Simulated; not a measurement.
# The substitutional impurity Ge_Al in AlN (P6_3mc) at charge +1

One charge state (+1) of a substitutional impurity in AlN (P6_3mc), run in a cell of 72 host atoms with 1 Al taken out and 1 Ge put in.

Program: an electronic-structure code. Level of theory: plane-wave PAW DFT, r2SCAN and HSE06; relaxation and single points of a defect supercell at fixed charge in a uniform background. Results are calculated unless marked as measured.

### Step 1. Set-up

The cell holds 72 atoms: 35 Al, 36 N and 1 Ge. Cell: a = 9.320 Å, b = 9.320 Å, c = 9.956 Å, α = 90.0°, β = 90.0°, γ = 120.0°. It derives from AlN (space group P6_3mc). Nearest the centre at fractional (0.444, 0.556, 0.500): Ge34 at 0.00 Å, N11 at 1.89 Å, N43 at 1.89 Å, N35 at 1.89 Å, N40 at 1.90 Å, Al9 at 3.07 Å, Al13 at 3.07 Å, Al41 at 3.07 Å. The cell carries charge +1.

Coordinates:

```xyz
72
Lattice="9.3196 0.0000 0.0000 -4.6598 8.0710 0.0000 0.0000 0.0000 9.9565" Properties=species:S:1:pos:R:3 pbc="T T T"
Al    1.5533    0.8968    2.4852
Al    0.0000    1.7936    4.9743
N     1.5533    0.8968    4.3848
N     0.0000    1.7936    1.8957
Al    1.5533    0.8968    7.4634
Al    0.0000    1.7936    9.9525
N     1.5533    0.8968    9.3631
N     0.0000    1.7936    6.8739
Al    0.0000    3.5871    2.4852
Al   -1.5533    4.4839    4.9743
N     0.0000    3.5871    4.3848
N    -1.5533    4.4839    1.8957
Al    0.0000    3.5871    7.4634
Al   -1.5533    4.4839    9.9525
N     0.0000    3.5871    9.3631
N    -1.5533    4.4839    6.8739
Al   -1.5533    6.2774    2.4852
Al   -3.1065    7.1742    4.9743
N    -1.5533    6.2774    4.3848
N    -3.1065    7.1742    1.8957
Al   -1.5533    6.2774    7.4634
Al   -3.1065    7.1742    9.9525
N    -1.5533    6.2774    9.3631
N    -3.1065    7.1742    6.8739
Al    4.6598    0.8968    2.4852
Al    3.1065    1.7936    4.9743
N     4.6598    0.8968    4.3848
N     3.1065    1.7936    1.8957
Al    4.6598    0.8968    7.4634
Al    3.1065    1.7936    9.9525
N     4.6598    0.8968    9.3631
N     3.1065    1.7936    6.8739
Al    3.1065    3.5871    2.4852
Ge    1.5533    4.4839    4.9743
N     3.1065    3.5871    4.3848
N     1.5533    4.4839    1.8957
Al    3.1065    3.5871    7.4634
Al    1.5533    4.4839    9.9525
N     3.1065    3.5871    9.3631
N     1.5533    4.4839    6.8739
Al    1.5533    6.2774    2.4852
Al    0.0000    7.1742    4.9743
N     1.5533    6.2774    4.3848
N     0.0000    7.1742    1.8957
Al    1.5533    6.2774    7.4634
Al    0.0000    7.1742    9.9525
N     1.5533    6.2774    9.3631
N     0.0000    7.1742    6.8739
Al    7.7663    0.8968    2.4852
Al    6.2130    1.7936    4.9743
N     7.7663    0.8968    4.3848
N     6.2130    1.7936    1.8957
Al    7.7663    0.8968    7.4634
Al    6.2130    1.7936    9.9525
N     7.7663    0.8968    9.3631
N     6.2130    1.7936    6.8739
Al    6.2130    3.5871    2.4852
Al    4.6598    4.4839    4.9743
N     6.2130    3.5871    4.3848
N     4.6598    4.4839    1.8957
Al    6.2130    3.5871    7.4634
Al    4.6598    4.4839    9.9525
N     6.2130    3.5871    9.3631
N     4.6598    4.4839    6.8739
Al    4.6598    6.2774    2.4852
Al    3.1065    7.1742    4.9743
N     4.6598    6.2774    4.3848
N     3.1065    7.1742    1.8957
Al    4.6598    6.2774    7.4634
Al    3.1065    7.1742    9.9525
N     4.6598    6.2774    9.3631
N     3.1065    7.1742    6.8739
```

Known beforehand: the electronic dielectric constant, (4.49, 4.49, 4.72), and the static one, (8.15, 8.15, 9.65), computed on the host (DFPT, PBEsol, on the r2SCAN cell), and a cell off the functional's own equilibrium shifts the ionic part.

The cell's shortest repeat is 9.3 Å.

### Step 2. Relaxing the atoms, r2SCAN

Each atom starts 0.05 Å or so off its site in a random direction: a symmetric start keeps its symmetry, and would miss off-centre moves and Jahn–Teller distortions. Forces are taken at one point at (¼, ¼, ¼). The cell holds 1 electron fewer than the neutral one, with a uniform background that keeps it neutral on the whole.

Input file qp1.relax/input.yaml:

```yaml
crystal:
  lattice:
    - [3.10652185, 3.0e-08, 0.0]
    - [-1.55326095, 2.69032682, 0.0]
    - [0.0, 0.0, 4.97823886]
  atoms:
    - { symbol: Al, position: [0.666667, 0.333333, 0.499203] }
    - { symbol: Al, position: [0.333333, 0.666667, 0.999203] }
    - { symbol: "N", position: [0.666667, 0.333333, 0.880797] }
    - { symbol: "N", position: [0.333333, 0.666667, 0.380797] }
  supercell: [3, 3, 2]
  defects: [{ substitution: { at: 33, symbol: Ge } }]
total_charge: 1
basis:
  ecutwfc: 500
  xc_grid: 2
hamiltonian:
  xc: r2scan
  pseudopotentials: { kind: paw, paw: { folder: soft_1 } }
kpoints:
  mp_grid: { grid: [1, 1, 1], shift: [0.25, 0.25, 0.25] }
scf:
  occupations: { method: fixed }
  max_iter: 60
output:
  forces: true
  charged_corrections:
    epsilon: [4.49, 4.49, 4.72]
    static_epsilon: [8.15, 8.15, 9.65]
    defect_position: [0.444444, 0.555556, 0.499602]
relax:
  f_tol: 0.02
  max_steps: 60
  random_displacement: { amplitude: 0.05, seed: 6135 }
checkpoint:
  write: "../qp1.relax.run"
  compress: false
  write_wavefunctions: true
  write_every: 100000
```

Launch:

```sh
> dft run input.yaml --threads 8 --pin off --max-ram 18841MiB --backend cpu --events-out ev --progress --plain --runs-dir out
```

Numbers of over 12 decimals in the logs are rounded to 6 here.

Output:

```text
[... repeated set-up lines and file paths are left out, and long positions are rounded to six places ...]
Engine: dft, aarch64-unknown-linux-gnu
Pseudopotentials: kind: paw
Pseudopotential: Al, paw, valence charge 3, recommended cutoff 500 eV (meta_gga), soft_1/Al.paw
Pseudopotential: N, paw, valence charge 5, recommended cutoff 500 eV (meta_gga), soft_1/N.paw
Pseudopotential: Ge, paw, valence charge 14, recommended cutoff 500 eV (meta_gga), soft_1/Ge.paw
Functional definition: r2SCAN
  parameter k0 = 0.174
  parameter k1 = 0.065
  parameter a1 = 4.9479
  exchange = r2scan_x(k0 = k0, k1 = k1, a1 = a1)
  correlation = r2scan_c
Crystal: 72 atoms, lattice volume = 748.907 Å³
Basis set: ecut = 500 eV, 18913 PW (Γ), exchange–correlation on 144×144×150 points (8 copies of the dense FFT grid, shifted against one another)
Bands: 221, of which v1, the nominal top of the filled ones, is band 149 counted from 1 (148 counted from 0)
Symmetry: 1 space group operations
k-points: 1
Non-local potential: Al, projectors of the file, l = 0: 2, l = 1: 2, l = 2: 1
Non-local potential: N, projectors of the file, l = 0: 2, l = 1: 2, l = 2: 1
Non-local potential: Ge, projectors of the file, l = 0: 2, l = 1: 2, l = 2: 3, l = 3: 1
PAW form: soft (Blöchl's): semilocal exchange-correlation on the pseudo side does not see the compensation charge
PAW frozen core: Al, regenerated for the run's functional (the file was generated under x = pbe(κ = 0.804, μ = 0.219515), c = pbe(β = 0.066725))
PAW frozen core: N, regenerated for the run's functional (the file was generated under x = pbe(κ = 0.804, μ = 0.219515), c = pbe(β = 0.066725))
PAW frozen core: Ge, regenerated for the run's functional (the file was generated under x = pbe(κ = 0.804, μ = 0.219515), c = pbe(β = 0.066725))
PAW one-centre angular grid: Al, 302 points (default); XC on 160 Gauss nodes
PAW one-centre angular grid: N, 302 points (default); XC on 160 Gauss nodes
PAW one-centre angular grid: Ge, 590 points (default); XC on 160 Gauss nodes
Initial density: superposition of atomic densities (chi_scale 0.1, normalization cell, long waves kept (reshape's long-wave potential 0.16 eV rms))
Initial wavefunctions: pseudopotential atomic-orbital guess
Functional: x = r2scan, c = r2scan; τ floored in thin density (d = 2e-4 eV/Å³)
SCF iter   1: F=—  HF=-37232.220194 eV  |F-HF|=—  |Δ(HF+E_count)|=         —  Δρ=1.38e-1  dr2=1.73e2  dr2_τ=1.97e1  ethr=3.10e-3  ⟨swp⟩=5.0  Hψ=755  notcnv=0  defer=67
preconditioner: auto → Resta (q_TF=auto, 2.340 Å⁻¹)  ε∞=3.3  [insulator: Δε(μ)=5.976 eV  Ē_g=15.269 eV  n_scr=162 (ndim 8)  ℏωp=23.0 eV  f_vac=0.000  ε∞_Penn≈3.3]
SCF iter   2: F=—  HF=-37188.906368 eV  |F-HF|=—  |Δ(HF+E_count)|=    4.33e1  Δρ=4.80e-2  dr2=1.15e1  dr2_τ=3.89e0  ethr=3.10e-3  ⟨swp⟩=4.0  Hψ=534  notcnv=0  defer=66
SCF iter   3: F=—  HF=-37192.787400 eV  |F-HF|=—  |Δ(HF+E_count)|=    3.88e0  Δρ=2.44e-2  dr2=2.92e0  dr2_τ=1.54e-1  ethr=3.10e-3  ⟨swp⟩=3.0  Hψ=341  notcnv=0  defer=68
SCF iter   4: F=—  HF=-37193.081293 eV  |F-HF|=—  |Δ(HF+E_count)|=   2.94e-1  Δρ=2.62e-3  dr2=4.28e-2  dr2_τ=4.80e-3  ethr=9.80e-4  ⟨swp⟩=3.0  Hψ=308  notcnv=0  defer=68
SCF iter   5: F=—  HF=-37193.073044 eV  |F-HF|=—  |Δ(HF+E_count)|=   8.25e-3  Δρ=8.61e-4  dr2=4.00e-3  dr2_τ=4.49e-4  ethr=1.44e-5  ⟨swp⟩=3.0  Hψ=382  notcnv=0  defer=70
SCF iter   6: F=—  HF=-37193.071608 eV  |F-HF|=—  |Δ(HF+E_count)|=   1.44e-3  Δρ=2.41e-4  dr2=5.28e-4  dr2_τ=3.28e-5  ethr=1.34e-6  ⟨swp⟩=3.0  Hψ=307  notcnv=0  defer=70
SCF iter   7: F=—  HF=-37193.071606 eV  |F-HF|=—  |Δ(HF+E_count)|=   1.95e-6  Δρ=7.53e-5  dr2=3.67e-5  dr2_τ=6.44e-6  ethr=1.77e-7  ⟨swp⟩=2.0  Hψ=304  notcnv=0  defer=70
SCF iter   8: F=-37193.071601 eV  HF=-37193.071602 eV  |F-HF|=9.94e-7  |Δ(HF+E_count)|=   4.32e-6  Δρ=2.40e-5  dr2=4.09e-6  dr2_τ=2.98e-7  ethr=3.36e-9  ⟨swp⟩=4.0  Hψ=626  notcnv=0
SCF 1 converged in 8 iterations: F = -37193.071601 eV  dr2 = 4.09e-6
  greatest PAW one-centre occupation: 0.998 electrons in one spin orbital (limit 2), on the Ge atom at site 33 (counted from 0), in its partial waves of l = 2
relax step   1: F+E_penalty+E_count = -37193.07160081 eV  Δ(F+E_penalty+E_count) = +0.000e0 eV  max|allowed force component| = 2.430e0 eV/Å  Δτ_max = 0.0000 Å  (8 SCF iters, dr2 threshold 1.00e-5 eV, accepted)
[... the SCF cycles and remarks between the steps are left out from here to the last step ...]
relax step   2: F+E_penalty+E_count = -37194.73617247 eV  Δ(F+E_penalty+E_count) = -1.665e0 eV  max|allowed force component| = 1.208e0 eV/Å  Δτ_max = 0.0537 Å  (6 SCF iters, dr2 threshold 1.00e-4 eV, accepted)
relax step   3: F+E_penalty+E_count = -37195.44874714 eV  Δ(F+E_penalty+E_count) = -7.126e-1 eV  max|allowed force component| = 1.522e-1 eV/Å  Δτ_max = 0.0506 Å  (6 SCF iters, dr2 threshold 9.12e-5 eV, accepted)
relax step   4: F+E_penalty+E_count = -37195.45134020 eV  Δ(F+E_penalty+E_count) = -2.593e-3 eV  max|allowed force component| = 4.679e-2 eV/Å  Δτ_max = 0.0045 Å  (5 SCF iters, dr2 threshold 1.45e-6 eV, accepted)
SCF iter   1: F=—  HF=-37195.452028 eV  |F-HF|=—  |Δ(HF+E_count)|=         —  Δρ=1.07e-4  dr2=7.14e-5  dr2_τ=1.70e-4  ethr=2.78e-7  ⟨swp⟩=4.0  Hψ=431  notcnv=0  defer=70
SCF iter   2: F=—  HF=-37195.451513 eV  |F-HF|=—  |Δ(HF+E_count)|=   5.14e-4  Δρ=5.33e-5  dr2=1.80e-5  dr2_τ=3.95e-7  ethr=2.40e-8  ⟨swp⟩=2.0  Hψ=273  notcnv=0  defer=63
SCF iter   3: F=—  HF=-37195.451510 eV  |F-HF|=—  |Δ(HF+E_count)|=   3.29e-6  Δρ=1.28e-5  dr2=9.98e-7  dr2_τ=2.03e-7  ethr=6.03e-9  ⟨swp⟩=2.0  Hψ=307  notcnv=0  defer=63
SCF iter   4: F=—  HF=-37195.451510 eV  |F-HF|=—  |Δ(HF+E_count)|=   5.59e-8  Δρ=4.97e-6  dr2=1.28e-7  dr2_τ=1.26e-8  ethr=3.35e-10  ⟨swp⟩=2.0  Hψ=307  notcnv=0  defer=63
SCF iter   5: F=-37195.451510 eV  HF=-37195.451510 eV  |F-HF|=6.45e-9  |Δ(HF+E_count)|=   3.54e-8  Δρ=1.51e-6  dr2=1.71e-8  dr2_τ=1.88e-9  ethr=3.36e-11  ⟨swp⟩=4.0  Hψ=524  notcnv=0
SCF 5 converged in 5 iterations: F = -37195.451510 eV  dr2 = 1.71e-8
relax step   5: F+E_penalty+E_count = -37195.45151018 eV  Δ(F+E_penalty+E_count) = -1.700e-4 eV  max|allowed force component| = 1.394e-2 eV/Å  Δτ_max = 0.0013 Å  (5 SCF iters, accepted)
NSCF: frozen V_eff on 1 k-points
the band table was solved once a step of the walk had ended and its energy, with any forces and stress, was formed, with the checks that follow a solve (1213 applications of the Hamiltonian). They found nothing against the state; [...]
iter 1 solved again at ethr=5.71e-12 eV; its pass at ethr=3.10e-3 eV (dr2=1.70e-8 eV) is discarded
SCF iter   1: F=—  HF=-37195.451510 eV  |F-HF|=—  |Δ(HF+E_count)|=         —  Δρ=1.51e-6  dr2=1.71e-8  dr2_τ=1.87e-9  ethr=5.71e-12  ⟨swp⟩=1.0  Hψ=617  notcnv=0
SCF iter   2: F=-37195.451510 eV  HF=-37195.451510 eV  |F-HF|=7.71e-10  |Δ(HF+E_count)|=   1.35e-9  Δρ=7.17e-7  dr2=3.79e-9  dr2_τ=3.19e-10  ethr=5.71e-12  ⟨swp⟩=3.0  Hψ=515  notcnv=0
SCF 6 converged in 2 iterations: F = -37195.451510 eV  dr2 = 3.79e-9
NSCF: frozen V_eff on 1 k-points
the band table was solved once a step of the walk had ended and its energy, with any forces and stress, was formed, with the checks that follow a solve (793 applications of the Hamiltonian). They found nothing against the state; [...]
SCF converged after 2 iterations
Free energy (F): -37195.451510 eV
Harris-Foulkes:  -37195.451510 eV  (|F-HF|=7.71e-10)
Internal energy: -37195.451510 eV  (E = F + TS)
E sigma→0 (E₀):  -37195.451510 eV
Fermi energy:    6.804259 eV
--- Per-component energies (eV) ---
  E_band       = 258.752438
  E_kinetic    = 5730.301351
  E_local      = -10581.929937  (includes V_loc(G=0)·N_el)
  E_nonlocal   = 1782.745446
  E_hartree    = 4279.751525
  E_xc         = -3486.377886
  E_vxc        = -4265.449787  (∫ρ·V_xc dr)
  E_paw        = -23335.238063  (= ΣΔE_a)
  E_vpaw       = -1194.205916  (= ΣTr[D̂ρ^β])
  E_aug_tail   = 0.000482  (compensation charges beyond the density's cutoff)
  E_vtau       = 227.787580  (kinetic-family band-sum trace: ∫τ·v_τ [+ j·A + Jᵃ·Aᵃ] dr)
  E_ewald      = -11580.450550
  E_core_change = -4.253877  (= ΣΔE_core)
  E_smearing   = -0.000000  (= −TS)
  E_closure    = -0.000000  (closes the sum)
  E_deformation_potential = 17.335873  (in the stress; not in F)
  Σ components = -37195.451510   (vs F -37195.451510, Δ=0.00e0)
--- Forces (eV/Å), atoms counted from 1 ---
  atom   1  Al     0.00135160     0.00024050    -0.00078036
  atom   2  Al     0.00180861     0.00101204    -0.00087208
  [... 6 atoms left out ...]
  atom   9  Al    -0.00085232     0.00138769     0.00359685
  [... 1 atom left out ...]
  atom  11  N     -0.00547957    -0.00223253    -0.00412092
  [... 1 atom left out ...]
  atom  13  Al    -0.00229965    -0.00191999     0.00007040
  [... 20 atoms left out ...]
  atom  34  Ge     0.00350717     0.00006986     0.01351280
  atom  35  N      0.00053663    -0.00230003    -0.00435289
  [... 1 atom left out ...]
  atom  37  Al     0.00072495    -0.00193822     0.00360739
  [... 2 atoms left out ...]
  atom  40  N      0.00024136     0.00082123    -0.00999081
  atom  41  Al     0.00060161     0.00004594     0.00385764
  [... 1 atom left out ...]
  atom  43  N     -0.00186992     0.00397887    -0.00482990
  [... 1 atom left out ...]
  atom  45  Al    -0.00078158     0.00284687     0.00086473
  [... 27 atoms left out ...]
  max |Σ_I F_I| component: 3.22e-2 eV/Å
--- Charged-cell corrections in eV (Makov–Payne, q = +1.000 e, ε = [8.150, 8.150, 9.650]) ---
  F (periodic)     = -37195.451510  (uncorrected; the corrections below are reported, never added to it)
  E_corr1          = +0.262777  (monopole, q²α_M/2ε̄L, of the cell on which ε is isotropic)
  F Makov-Payne    = -37195.188733  (F + E_corr1; no measured alignment; for a localised charge, not one spread in a band: unchecked)
  no potential alignment in this run, which stands beside a crystal: run the host's input off dft write-host-input, and read the two finished runs by dft place-levels (neither reads a slab, a wire or a sheet, whose cell leaves a vacuum)
--- Band table (eV) ---
  k-point 0: bands = ["-17.3678", "-17.3614", "-17.3601", "-17.2435", [... 213 left out ...] "17.8575", "17.8718", "17.9024", "17.9284"]
--- Relaxed structure (5 steps of the walk, 5 accepted, 0 SCFs on fresh bases) ---
  F+E_penalty+E_count = -37195.45151018 eV   max|allowed force component| = 1.394e-2 eV/Å
  atoms:
    - { symbol: Al, position: [0.222116, 0.110600, 0.248809] }
    - { symbol: Al, position: [0.109775, 0.218876, 0.500155] }
    [... 6 atoms left out ...]
    - { symbol: Al, position: [0.221989, 0.444040, 0.245740] }
    [... 1 atom left out ...]
    - { symbol: N, position: [0.224192, 0.445332, 0.439950] }
    [... 1 atom left out ...]
    - { symbol: Al, position: [0.218872, 0.442511, 0.750841] }
    [... 20 atoms left out ...]
    - { symbol: Ge, position: [0.444363, 0.555526, 0.499817] }
    - { symbol: N, position: [0.554280, 0.445649, 0.439952] }
    [... 1 atom left out ...]
    - { symbol: Al, position: [0.557317, 0.442601, 0.750785] }
    [... 2 atoms left out ...]
    - { symbol: N, position: [0.444641, 0.555235, 0.688623] }
    - { symbol: Al, position: [0.555859, 0.777920, 0.245739] }
    [... 1 atom left out ...]
    - { symbol: N, position: [0.554570, 0.775708, 0.439951] }
    [... 1 atom left out ...]
    - { symbol: Al, position: [0.557383, 0.781022, 0.750830] }
    [... 27 atoms left out ...]
```

The job ended after 42 s (8 threads of Arm Neoverse V1, shared host; peak memory 1.7 GiB).

Step by step:

| step | energy less that of the first step (eV) | largest force component (eV/Å) |
| --- | --- | --- |
| 1 | 0.0000 | 2.4303 |
| 2 | -1.6646 | 1.2080 |
| 3 | -2.3771 | 0.1522 |
| 4 | -2.3797 | 0.0468 |
| 5 | -2.3799 | 0.0139 |

The atoms that moved most (Å, from the sites as typed, ahead of the random displacement, the mean shift of all atoms taken out):

| atom | dx | dy | dz | length |
| --- | --- | --- | --- | --- |
| Al41 | 0.001 | 0.002 | -0.035 | 0.035 |
| Al9 | -0.002 | -0.002 | -0.035 | 0.035 |
| Al33 | 0.002 | -0.001 | -0.034 | 0.034 |
| Al13 | -0.024 | -0.014 | 0.016 | 0.032 |
| Al45 | 0.001 | 0.027 | 0.016 | 0.032 |
| Al37 | 0.024 | -0.014 | 0.016 | 0.031 |
| Al2 | 0.002 | -0.026 | 0.009 | 0.027 |
| Al66 | 0.023 | 0.011 | 0.009 | 0.027 |

The largest force component ends at 0.0139 eV/Å, within the tolerance of 0.02 eV/Å. The energy fell by 2.38 eV, counted from the randomly displaced start.

Neighbours of Ge34 at the end:

| atom | distance (Å) |
| --- | --- |
| N35 | 1.871 |
| N11 | 1.874 |
| N43 | 1.874 |
| N40 | 1.880 |
| N36 | 3.083 |
| Al45 | 3.092 |
| Al13 | 3.092 |
| Al37 | 3.093 |
| Al9 | 3.102 |
| Al41 | 3.102 |
| Al33 | 3.103 |
| Al10 | 3.126 |
| Al42 | 3.126 |
| Al2 | 3.128 |
| Al66 | 3.128 |
| Al26 | 3.128 |

(Continued in part 2 of 2.)

[Logs are printed without paths, hosts, clocks, repeated set-up lines and the standing remarks that a program may print on its own settings, such as how far it seeks lower states.]

[Hosts, paths, dates, database ids (printed as entryN), source tags and the programs' standing remarks are cut or masked in the printed files.]

[A defect's name tells the site on which it was built; relaxed atoms can leave that site.]

[For some hosts the program warned that the k-mesh of the response run may be too coarse for force constants and the static dielectric constant; such warnings are not shown here.]
